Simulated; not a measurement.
## Magnetic state of BaFeO3 from several starts

A self-consistent run ends on one state, which hangs on the start. Several orders of BaFeO3 are therefore started and their energies compared.

Calculated with an electronic-structure code; PBEsol with U = 4.5 eV on Fe d; plane-wave spin-polarised DFT, collinear, default PAW files, self-consistent single point.

Most raw output is cut from this account.

The database entry behind the starting cell differs from later determinations by our own check (an axis about 1.3 % long against later determinations), so it need not match the best structure at ambient conditions.

## 1. The starting structure

It takes space group Pm-3m (No. 221, cubic). The conventional cell has a = 4.020 Å, b = 4.020 Å, c = 4.020 Å, α = 90.00°, β = 90.00°, γ = 90.00°. Nearest to Ba lie 12 O at 2.84 Å. Fe has 6 O at 2.01 Å nearest. Nearest to O lie 2 Fe at 2.01 Å and 4 Ba at 2.84 Å. Farther neighbours and most contacts between anions are not listed.

## 2. Run 1 (ferro +)

The density is converged from the given moments; the state reached depends on that start.

All moments start parallel, the simplest order.

File input.yaml:

```yaml
crystal:
  lattice:
    - [4.02, 0.0, 0.0]
    - [0.0, 4.02, 0.0]
    - [0.0, 0.0, 4.02]
  atoms:
    - { symbol: Ba, position: [0.0, 0.0, 0.0] }
    - { symbol: Fe, position: [0.5, 0.5, 0.5], spin: 4.0 }
    - { symbol: O, position: [0.5, 0.5, 0.0] }
    - { symbol: O, position: [0.0, 0.5, 0.5] }
    - { symbol: O, position: [0.5, 0.0, 0.5] }
magnetization:
  spin_polarized: true
kpoints:
  mp_grid: { grid: [8, 8, 8] }
hamiltonian:
  xc: pbesol
  hubbard: { sites: [{ species: Fe, l: d, u_eff: 4.5 }] }
scf:
  occupations: { method: fermi_dirac, width: 0.1 }
checkpoint:
  write: ground.run
  compress: false
  write_wavefunctions: false
  write_every: 100000
```

Command:

```console
dft run input.yaml --threads 8 --pin off --max-ram 15360MiB --backend cpu --events-out ev --progress --plain --runs-dir out
```

It took 3.7 s on 8 threads of Intel Xeon at 2.70GHz, shared host; peak memory 0.55 GiB.

Site moment by atom:

```csv
atom,site moment (μB)
Ba1,0.01
Fe2,3.64
O3,0.07
O4,0.07
O5,0.07
```

The run ends ferromagnetic, with moments up to 3.64 μB.

## 3. Order 2, typed as antiferro q=(0,1/2,1/2) +−

Wavevectors q are in fractions of the reciprocal vectors of the first cell as typed.

Now an order with opposed moments, at the same cutoff and smearing.

To compare like with like, the orbital state of the lowest run so far is carried over.

This order needs a doubled cell of 10 atoms.

File input.yaml:

```yaml
crystal:
  lattice:
    - [4.02, 0.0, 0.0]
    - [0.0, 8.04, 0.0]
    - [0.0, 4.02, 4.02]
  atoms:
    - { symbol: Ba, position: [0.0, 0.0, 0.0] }
    - { symbol: Ba, position: [0.0, 0.5, 0.0] }
    - { symbol: Fe, position: [0.5, 0.0, 0.5], spin: 4.0 }
    - { symbol: Fe, position: [0.5, 0.5, 0.5], spin: -4.0 }
    - { symbol: O, position: [0.5, 0.25, 0.0] }
    - { symbol: O, position: [0.5, 0.75, 0.0] }
    - { symbol: O, position: [0.0, 0.0, 0.5] }
    - { symbol: O, position: [0.0, 0.5, 0.5] }
    - { symbol: O, position: [0.5, 0.75, 0.5] }
    - { symbol: O, position: [0.5, 0.25, 0.5] }
magnetization:
  spin_polarized: true
kpoints:
  mp_grid: { grid: [8, 4, 8] }
hamiltonian:
  xc: pbesol
  hubbard:
    occupation_matrices:
      a1_more:
        matrix:
          - [0.9203, 0.0, 0.0, 0.0, 0.0]
          - [0.0, 0.9976, 0.0, 0.0, 0.0]
          - [0.0, 0.0, 0.9976, 0.0, 0.0]
          - [0.0, 0.0, 0.0, 0.9203, 0.0]
          - [0.0, 0.0, 0.0, 0.0, 0.9976]
      a1_less:
        matrix:
          - [0.2691, 0.0, 0.0, 0.0, 0.0]
          - [0.0, 0.1609, 0.0, 0.0, 0.0]
          - [0.0, 0.0, 0.1609, 0.0, 0.0]
          - [0.0, 0.0, 0.0, 0.2691, 0.0]
          - [0.0, 0.0, 0.0, 0.0, 0.1609]
    sites:
      - { site: 2, l: d, u_eff: 4.5, starting_ns: [{ spin: up, occupation_matrix: a1_more }, { spin: down, occupation_matrix: a1_less }] }
      - { site: 3, l: d, u_eff: 4.5, starting_ns: [{ spin: up, occupation_matrix: a1_less }, { spin: down, occupation_matrix: a1_more }] }
scf:
  occupations: { method: fermi_dirac, width: 0.1 }
  lower_state_search: "off"
checkpoint:
  write: ground.run
  compress: false
  write_wavefunctions: false
  write_every: 100000
```

The job ended after 11 s (8 threads; peak memory 1.1 GiB; 72 s of CPU time).

Site moment by atom:

```csv
atom,site moment (μB)
Ba1,0.00
Ba2,0.00
Fe3,3.62
Fe4,-3.62
O5,0.00
O6,0.00
O7,0.08
O8,-0.08
O9,0.00
O10,0.00
```

The run ends antiferromagnetic, with moments up to 3.62 μB, 19.8 meV an atom above the first run in free energy.

## 4. Run 3 (antiferro q=(1/2,1/2,1/2) +−)

To compare like with like, the orbital state of the lowest run so far is carried over.

This order needs a doubled cell of 10 atoms.

This run holds the same structure in another cell (a 4.020 → 8.040 Å, b 8.040 → 5.685 Å, α 45.0 → 60.0°, β 90.0 → 45.0°, γ 90.0 → 45.0°).

input.yaml, the sections that differ from step 3:

```yaml
crystal:
  lattice:
    - [8.04, 0.0, 0.0]
    - [4.02, 4.02, 0.0]
    - [4.02, 0.0, 4.02]
  atoms:
    - { symbol: Ba, position: [0.0, 0.0, 0.0] }
    - { symbol: Ba, position: [0.5, 0.0, 0.0] }
    - { symbol: Fe, position: [0.75, 0.5, 0.5], spin: 4.0 }
    - { symbol: Fe, position: [0.25, 0.5, 0.5], spin: -4.0 }
    - { symbol: O, position: [0.0, 0.5, 0.0] }
    - { symbol: O, position: [0.5, 0.5, 0.0] }
    - { symbol: O, position: [0.5, 0.5, 0.5] }
    - { symbol: O, position: [0.0, 0.5, 0.5] }
    - { symbol: O, position: [0.0, 0.0, 0.5] }
    - { symbol: O, position: [0.5, 0.0, 0.5] }
kpoints:
  mp_grid: { grid: [4, 8, 8] }
# magnetization, hamiltonian, scf, checkpoint: as in step 3
```

The job ended after 4.6 s (8 threads; peak memory 0.89 GiB; 26 s of CPU time).

Site moment by atom:

```csv
atom,site moment (μB)
Ba1,0.00
Ba2,0.00
Fe3,3.65
Fe4,-3.65
O5,0.00
O6,0.00
O7,0.00
O8,0.00
O9,0.00
O10,0.00
```

The run ends antiferromagnetic, with moments up to 3.65 μB, 33.1 meV an atom above the first run in free energy.

## 5. Order 4, typed as antiferro q=(0,0,1/2) +−

To compare like with like, the orbital state of the lowest run so far is carried over.

This order needs a doubled cell of 10 atoms.

This run holds the same structure in another cell (a 8.040 → 4.020 Å, b 5.685 → 4.020 Å, c 5.685 → 8.040 Å, α 60.0 → 90.0°, β 45.0 → 90.0°, γ 45.0 → 90.0°).

input.yaml, the sections that differ from step 4:

```yaml
crystal:
  lattice:
    - [4.02, 0.0, 0.0]
    - [0.0, 4.02, 0.0]
    - [0.0, 0.0, 8.04]
  atoms:
    - { symbol: Ba, position: [0.0, 0.0, 0.0] }
    - { symbol: Ba, position: [0.0, 0.0, 0.5] }
    - { symbol: Fe, position: [0.5, 0.5, 0.25], spin: 4.0 }
    - { symbol: Fe, position: [0.5, 0.5, 0.75], spin: -4.0 }
    - { symbol: O, position: [0.5, 0.5, 0.0] }
    - { symbol: O, position: [0.5, 0.5, 0.5] }
    - { symbol: O, position: [0.0, 0.5, 0.25] }
    - { symbol: O, position: [0.0, 0.5, 0.75] }
    - { symbol: O, position: [0.5, 0.0, 0.25] }
    - { symbol: O, position: [0.5, 0.0, 0.75] }
kpoints:
  mp_grid: { grid: [8, 8, 4] }
# magnetization, hamiltonian, scf, checkpoint: as in step 4
```

Elapsed: 9.4 s, on 8 threads; peak memory 1.1 GiB; 61 s of CPU time.

The run ends antiferromagnetic, with moments up to 3.62 μB, 11.3 meV an atom above the first run in free energy.

## 6. Energies of the orders

Lowest of the starts tried; no proof of the ground state. Ranking, by row:

```csv
typed order,final state,order kept,energy over the lowest (meV an atom),energy (meV a magnetic atom),largest moment (μB),net moment (μB a cell),atoms
ferro +,ferromagnetic,yes,0,0,3.637,4.208,5
"antiferro q=(0,0,1/2) +-",antiferromagnetic,yes,11.34,56.67,3.617,0,10
"antiferro q=(0,1/2,1/2) +-",antiferromagnetic,yes,19.84,99.19,3.617,0,10
"antiferro q=(1/2,1/2,1/2) +-",antiferromagnetic,yes,33.06,165.3,3.646,0,10
```

## 7. Check by the couplings

Couplings from a run on the lowest state (constrained moments), the nearest shells, then any above a tenth of the largest J:

```csv
pair,distance (Å),mean J (meV),range within the shell (meV)
Fe–Fe,4.02,16.4,0
Fe–Fe,5.69,-0.773,0
Fe–Fe,6.96,0.0166,0
Fe–Fe,8.04,0.229,0
Fe–Fe,8.99,-0.0190,0
```

With E = −Σ J e·e over ordered pairs, summed pair by pair out to 9.85 Å, the orders cost (meV a magnetic atom):

```csv
typed order,self-consistent,from the couplings
ferro +,0.0,0.0
"antiferro q=(0,0,1/2) +-",56.7,53.7
"antiferro q=(0,1/2,1/2) +-",99.2,118.7
"antiferro q=(1/2,1/2,1/2) +-",165.3,196.1
```

## 8. Summary of results

```json
{"lowest state found": "ferromagnetic (typed ferro +)", "largest site moment in that state": "3.64 μB", "net moment a cell in that state": "4.21 μB", "next state": "antiferromagnetic, 56.7 meV a magnetic atom higher"}
```

**Reading.** Of the runs that finished, the ferromagnetic state from the start «ferro +» lies lowest, with moments up to 3.64 μB, 57 meV a magnetic atom below the next, an antiferromagnetic state. The moments on Fe change by no more than 1 % between the orders, so they keep their size. The couplings rank the orders as the self-consistent runs do; the largest miss is 30.8 meV, on an order at 165 meV.

What this leaves open: Only free energies at a smearing of 0.1 eV are compared; with states at the Fermi level the differences shift at zero width. Only 4 distinct end states were reached, which is no proof of the ground state: further patterns and wavevectors are not in the ranking. The cell is a database entry; whether it is the phase that this substance takes at low temperature was not checked, so the results belong to this structure alone. This state has no gap, for one spin at least. Whether the real crystal is a metal was not checked: correlation or a distortion that this level or cell lacks can open a gap in such compounds, and a U can create order in a metal.

[Logs and program files are shortened in this print: banners, set-up blocks, solver, clock and traceback lines can be left out without a mark of their own.]

[Logs are printed without paths, hosts, clocks, repeated set-up lines and the standing remarks that a program may print on its own settings, such as how far it seeks lower states.]

[Hosts, paths, dates, database ids (printed as entryN), source tags and the programs' standing remarks are cut or masked in the printed files.]

[Where a cell is said to come from a database of computed structures, the database is the Materials Project.]
